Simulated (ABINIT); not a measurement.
## A GW chain in ABINIT: CaF2 (Fluorite)

Aim: the G0W0 gap of CaF2 (Fluorite) on LDA, step by step.

Method: LDA and many-body steps on it, plane waves, in ABINIT 10.8.3.

Most raw output is cut from this account.

## 1. The starting structure

The structure is cubic, space group Fm-3m (No. 225). Conventional cell: a = 5.462 Å, b = 5.462 Å, c = 5.462 Å, α = 90.00°, β = 90.00°, γ = 90.00°. Nearest to Ca lie 8 F at 2.37 Å. F has 4 Ca at 2.37 Å nearest. Farther neighbours and most contacts between anions are not listed.

The cell and positions come from the Crystallography Open Database and are kept as given unless a step says otherwise.

## 2. Ground state

This step: ABINIT 10.8.3; DFT, LDA, plane waves, norm-conserving pseudopotentials.

The ground-state density comes first.

run.abi reads:

```
acell 3*1.0 Angstrom
rprim 
  0.000000000000 2.731000000000 2.731000000000
  2.731000000000 0.000000000000 2.731000000000
  2.731000000000 2.731000000000 -0.000000000000
ntypat 2
znucl 20 9
natom 3
typat 1 2 2
xred 
  0.000000000000 0.000000000000 0.000000000000
  0.250000000000 0.250000000000 0.250000000000
  0.750000000000 0.750000000000 0.750000000000
pp_dirpath "pseudos"
pseudos "Ca.upf, F.upf"
ecut 36
ngkpt 6 6 6
nshiftk 1
shiftk 0 0 0
kptopt 1
chksymbreak 0
nband 17
occopt 1
tolvrs 1e-10
nstep 60
prtwf 0
optforces 0
optstress 0
indata_prefix "in"
outdata_prefix "out"
tmpdata_prefix "tmp"
```

Command:

```console
$ OMP_NUM_THREADS=1 mpirun -n 4 abinit run.abi > log
```

Run time: 15 s. Hardware: 4 MPI ranks of Arm Neoverse N1, shared host; peak memory 0.29 GiB; 59 s of CPU time.

This step gave:

| Property | Result |
| --- | --- |
| total energy | -2397.3132 eV |
| gap | 6.948 eV |
| k of the valence top | 0.5, 0.5, 0 |
| k of the conduction bottom | 0, 0, 0 |
| least direct gap | 7.206 eV |

The gap is indirect, with the least direct gap 0.26 eV higher.

## 3. Bands along the symmetry lines

The cheap functional maps the bands first; the places of the edges decide which points the dearer methods must see.

run.abi reads:

```
acell 3*1.0 Angstrom
rprim 
  0.000000000000 2.731000000000 2.731000000000
  2.731000000000 0.000000000000 2.731000000000
  2.731000000000 2.731000000000 -0.000000000000
ntypat 2
znucl 20 9
natom 3
typat 1 2 2
xred 
  0.000000000000 0.000000000000 0.000000000000
  0.250000000000 0.250000000000 0.250000000000
  0.750000000000 0.750000000000 0.750000000000
pp_dirpath "pseudos"
pseudos "Ca.upf, F.upf"
ecut 36
iscf -2
irdden 1
kptopt 0
nkpt 50
kpt 
  0.00000000 0.00000000 0.00000000
  0.06250000 0.00000000 0.06250000
  0.12500000 0.00000000 0.12500000
  0.18750000 0.00000000 0.18750000
  0.25000000 0.00000000 0.25000000
  0.31250000 0.00000000 0.31250000
  0.37500000 0.00000000 0.37500000
  0.43750000 0.00000000 0.43750000
  0.50000000 0.00000000 0.50000000
  0.51562500 0.03125000 0.51562500
  0.53125000 0.06250000 0.53125000
  0.54687500 0.09375000 0.54687500
  0.56250000 0.12500000 0.56250000
  0.57812500 0.15625000 0.57812500
  0.59375000 0.18750000 0.59375000
  0.60937500 0.21875000 0.60937500
  0.62500000 0.25000000 0.62500000
  0.37500000 0.37500000 0.75000000
  0.32812500 0.32812500 0.65625000
  0.28125000 0.28125000 0.56250000
  0.23437500 0.23437500 0.46875000
  0.18750000 0.18750000 0.37500000
  0.14062500 0.14062500 0.28125000
  0.09375000 0.09375000 0.18750000
  0.04687500 0.04687500 0.09375000
  0.00000000 0.00000000 0.00000000
  0.06250000 0.06250000 0.06250000
  0.12500000 0.12500000 0.12500000
  0.18750000 0.18750000 0.18750000
  0.25000000 0.25000000 0.25000000
  0.31250000 0.31250000 0.31250000
  0.37500000 0.37500000 0.37500000
  0.43750000 0.43750000 0.43750000
  0.50000000 0.50000000 0.50000000
  0.50000000 0.46875000 0.53125000
  0.50000000 0.43750000 0.56250000
  0.50000000 0.40625000 0.59375000
  0.50000000 0.37500000 0.62500000
  0.50000000 0.34375000 0.65625000
  0.50000000 0.31250000 0.68750000
  0.50000000 0.28125000 0.71875000
  0.50000000 0.25000000 0.75000000
  0.50000000 0.21875000 0.71875000
  0.50000000 0.18750000 0.68750000
  0.50000000 0.15625000 0.65625000
  0.50000000 0.12500000 0.62500000
  0.50000000 0.09375000 0.59375000
  0.50000000 0.06250000 0.56250000
  0.50000000 0.03125000 0.53125000
  0.50000000 0.00000000 0.50000000
istwfk *1
nband 19
nbdbuf 2
tolwfr 1e-08
nstep 40
prtwf 0
prtvol 0
indata_prefix "in"
outdata_prefix "out"
tmpdata_prefix "tmp"
```

The job ended after 22 s (4 MPI ranks; peak memory 0.29 GiB).

Numbers from this step:

| Item | Value |
| --- | --- |
| gap | 6.948 eV |
| k of the valence top | 0.5, 0, 0.5 |
| k of the conduction bottom | 0, 0, 0 |
| least direct gap | 7.206 eV |

The gap is 6.948 eV, as in the run before at this level.

Electronic bands along the path, in eV, zero at the top of the highest filled band:

```csv
point,band 9,band 10,band 11,band 12,band 13,band 14,band 15,band 16
Γ,-2.15,-0.26,-0.26,-0.26,6.95,9.07,9.07,11.21
halfway,-1.66,-1.17,-0.26,-0.26,8.37,9.24,9.52,10.46
X,-1.67,-0.37,-0.37,0.00,7.90,9.46,10.04,10.85
halfway,-1.64,-0.44,-0.39,-0.02,7.98,9.50,9.95,10.62
U,-1.53,-0.66,-0.45,-0.10,8.16,9.64,9.74,10.29
jump to K,-1.53,-0.66,-0.45,-0.10,8.16,9.64,9.74,10.29
halfway,-1.37,-1.22,-0.82,-0.23,8.52,9.16,9.42,10.53
Γ,-2.15,-0.26,-0.26,-0.26,6.95,9.07,9.07,11.21
halfway,-1.71,-0.84,-0.52,-0.52,8.27,9.18,9.18,10.80
L,-1.32,-1.27,-0.85,-0.85,9.29,9.29,9.68,10.34
halfway,-1.30,-0.98,-0.51,-0.43,8.53,9.47,9.79,10.24
W,-1.06,-1.06,-0.28,-0.09,8.23,9.67,9.87,9.87
halfway,-1.50,-0.58,-0.33,-0.04,8.05,9.55,9.88,10.42
X,-1.67,-0.37,-0.37,0.00,7.90,9.46,10.04,10.85
```

## 4. Empty states on the mesh, 4×4×4 mesh, 32 bands

The sums over transitions need many empty states on a uniform mesh; this step solves for them.

run.abi reads:

```
acell 3*1.0 Angstrom
rprim 
  0.000000000000 2.731000000000 2.731000000000
  2.731000000000 0.000000000000 2.731000000000
  2.731000000000 2.731000000000 -0.000000000000
ntypat 2
znucl 20 9
natom 3
typat 1 2 2
xred 
  0.000000000000 0.000000000000 0.000000000000
  0.250000000000 0.250000000000 0.250000000000
  0.750000000000 0.750000000000 0.750000000000
pp_dirpath "pseudos"
pseudos "Ca.upf, F.upf"
ecut 36
ngkpt 4 4 4
nshiftk 1
shiftk 0 0 0
kptopt 1
chksymbreak 0
iscf -2
irdden 1
istwfk *1
nband 32
nbdbuf 4
tolwfr 1e-09
nstep 60
prtvol 0
indata_prefix "in"
outdata_prefix "out"
tmpdata_prefix "tmp"
```

Wall time 8 s (4 MPI ranks); peak memory 0.26 GiB; 32 s of CPU time.

This step gave:

| Item | Value |
| --- | --- |
| gap | 6.948 eV |
| k of the valence top | 0.5, 0.5, 0 |
| k of the conduction bottom | 0, 0, 0 |
| least direct gap | 7.206 eV |
| k points computed | 8 |
| lowest point of the top converged band, above the valence top | 27.08 eV |

On this mesh the gap is 6.948 eV.

## 5. Screening, 4×4×4 mesh, 28 bands, screening to 87.1 eV

The RPA dielectric matrix is built and inverted for each q.

This step: RPA screening on LDA, plane waves, norm-conserving pseudopotentials.

run.abi, as its differences from that of step 4:

```diff
@@ -21,10 +21,11 @@
 chksymbreak 0
-iscf -2
-irdden 1
 istwfk *1
-nband 32
-nbdbuf 4
-tolwfr 1e-09
-nstep 60
-prtvol 0
+occopt 1
+irdwfk 1
+optdriver 3
+nband 28
+ecuteps 3.2
+inclvkb 2
+awtr 1
+symchi 1
 indata_prefix "in"
```

Run time: 8.2 s. Hardware: 4 MPI ranks; peak memory 0.46 GiB; 32 s of CPU time.

This step gave:

| Quantity | Value |
| --- | --- |
| ε∞ with local fields, on this mesh, along the program's q direction | 2.203 |
| the same without local fields | 2.334 |
| plasma frequency | 28.50 eV |
| plane waves in the screening matrix | 65 |

Local fields lower ε∞ by 6 %. On a Γ-centred mesh this coarse the value itself is usually too large, while a short band sum pulls it down.

## 6. Self-energy, 4×4×4 mesh, 28 bands, screening to 87.1 eV

The self-energy is evaluated for the states that the input lists, and the levels follow from it, in one-shot runs by the linearised quasiparticle equation.

This step: G0W0 on LDA, plane waves, norm-conserving pseudopotentials.

run.abi, as its differences from that of step 5:

```diff
@@ -24,8 +24,17 @@
 irdwfk 1
-optdriver 3
+optdriver 4
 nband 28
+gwcalctyp 0
+ecutsigx 36
+symsigma 1
+nkptgw 2
+kptgw 
+  0.5000000000 0.5000000000 0.0000000000
+  0.0000000000 0.0000000000 0.0000000000
+bdgw 
+  10 14
+  10 15
 ecuteps 3.2
-inclvkb 2
-awtr 1
-symchi 1
+irdscr 1
+ppmodel 1
 indata_prefix "in"
```

Elapsed: 4.6 s, on 4 MPI ranks; peak memory 0.48 GiB.

Numbers from this step:

| Property | Result |
| --- | --- |
| G0W0 gap on the points computed | 11.03 eV |
| starting gap on the mesh | 6.948 eV |
| k of the valence top | 0.5, 0.5, 0 |
| k of the conduction bottom | 0, 0, 0 |
| Z at the valence top | 0.807 |
| Z at the conduction bottom | 0.892 |
| least direct G0W0 gap on the computed points | 11.32 eV |

The gap on the mesh goes from 6.95 eV to 11.03 eV, a correction of +4.08 eV.

Limits: finite bands, cutoff and mesh; coarse k mesh. v1 is the top filled band, c1 the lowest empty one. Levels before and after the correction, in eV, zero at the valence-band top of each column:

```csv
,conduction bottom,valence top
Kohn-Sham,6.95,0.00
G0W0,11.03,0.00
```

```csv
,level,energy (eV)
Kohn-Sham,(0.5 0.5 0) v3-v2,-0.369
Kohn-Sham,(0.5 0.5 0) v1,0.000
Kohn-Sham,(0.5 0.5 0) c1,7.900
Kohn-Sham,(0.5 0.5 0) c2,9.456
Kohn-Sham,Γ v3-v1,-0.257
Kohn-Sham,Γ c1,6.948
Kohn-Sham,Γ c2-c3,9.067
G0W0,(0.5 0.5 0) v3-v2,-0.358
G0W0,(0.5 0.5 0) v1,0.000
G0W0,(0.5 0.5 0) c1,13.127
G0W0,(0.5 0.5 0) c2,15.713
G0W0,Γ v3-v1,-0.291
G0W0,Γ c1,11.026
G0W0,Γ c2-c3,15.267
```

## 7. Where the time went

Times are wall times on 4 MPI ranks of Arm Neoverse N1, shared host, good to a factor of about two.

```csv
step,time,share,memory (GiB)
ground state,15 s,25 %,0.29
bands along the symmetry lines,22 s,39 %,0.29
empty states on the mesh,8 s,14 %,0.26
screening,8.2 s,14 %,0.46
self-energy,4.6 s,8 %,0.48
```

## 8. Results

| Item | Value |
| --- | --- |
| LDA gap | 6.95 eV, indirect |
| G0W0 gap on the mesh | 11.03 eV |
| GW settings | 4×4×4 mesh, 28 bands, screening to 87.1 eV, Godby-Needs plasmon pole |
| known limits | not at the basis limit; coarse k mesh |

In words: G0W0 moves the gap on the mesh from 6.95 eV to 11.03 eV (+4.08 eV), with Z of 0.81 and 0.89 at the edges. Local fields lower the RPA ε∞ on this mesh from 2.33 to 2.20; a Γ-centred mesh this coarse tends to raise both, most where the direct gap is narrow, while a short band sum lowers them. Only 2 of the mesh's irreducible points were corrected, so a valley elsewhere could overtake. The dearest step here is «bands along the symmetry lines». Bands and cutoff are finite, so the gap is not at the basis limit. The miss can reach some tenths of an eV and take either sign; the mesh is an error of its own. In the G0W0 run levels were corrected at 2 k points alone, so a gap called «on the mesh» is the least over those, and an edge elsewhere would be missed. The 4×4×4 mesh is coarse for this cell, which bears on the long-range parts of exchange and screening.

[Paths, hosts, dates, memory and timing lines, banners, echoed tables and standing remarks are left out of the program output.]

[Logs are printed without paths, hosts, clocks, repeated set-up lines and the standing remarks that a program may print on its own settings, such as how far it seeks lower states.]

[Runs of the session that timed out or met a known fault of the program may be left out.]

[Hosts, paths, dates, database ids (printed as entryN), source tags and the programs' standing remarks are cut or masked in the printed files.]

[G0W0 gaps are taken among the corrected bands and points alone; a level outside them can change the order at an edge.]

[Where the unnamed code stands beside ABINIT at settings called matched, ABINIT's density can come from a denser mesh and the files from another edition; pairs whose starting gaps differed by over 0.03 eV were left out, so agreement reads better than it is.]
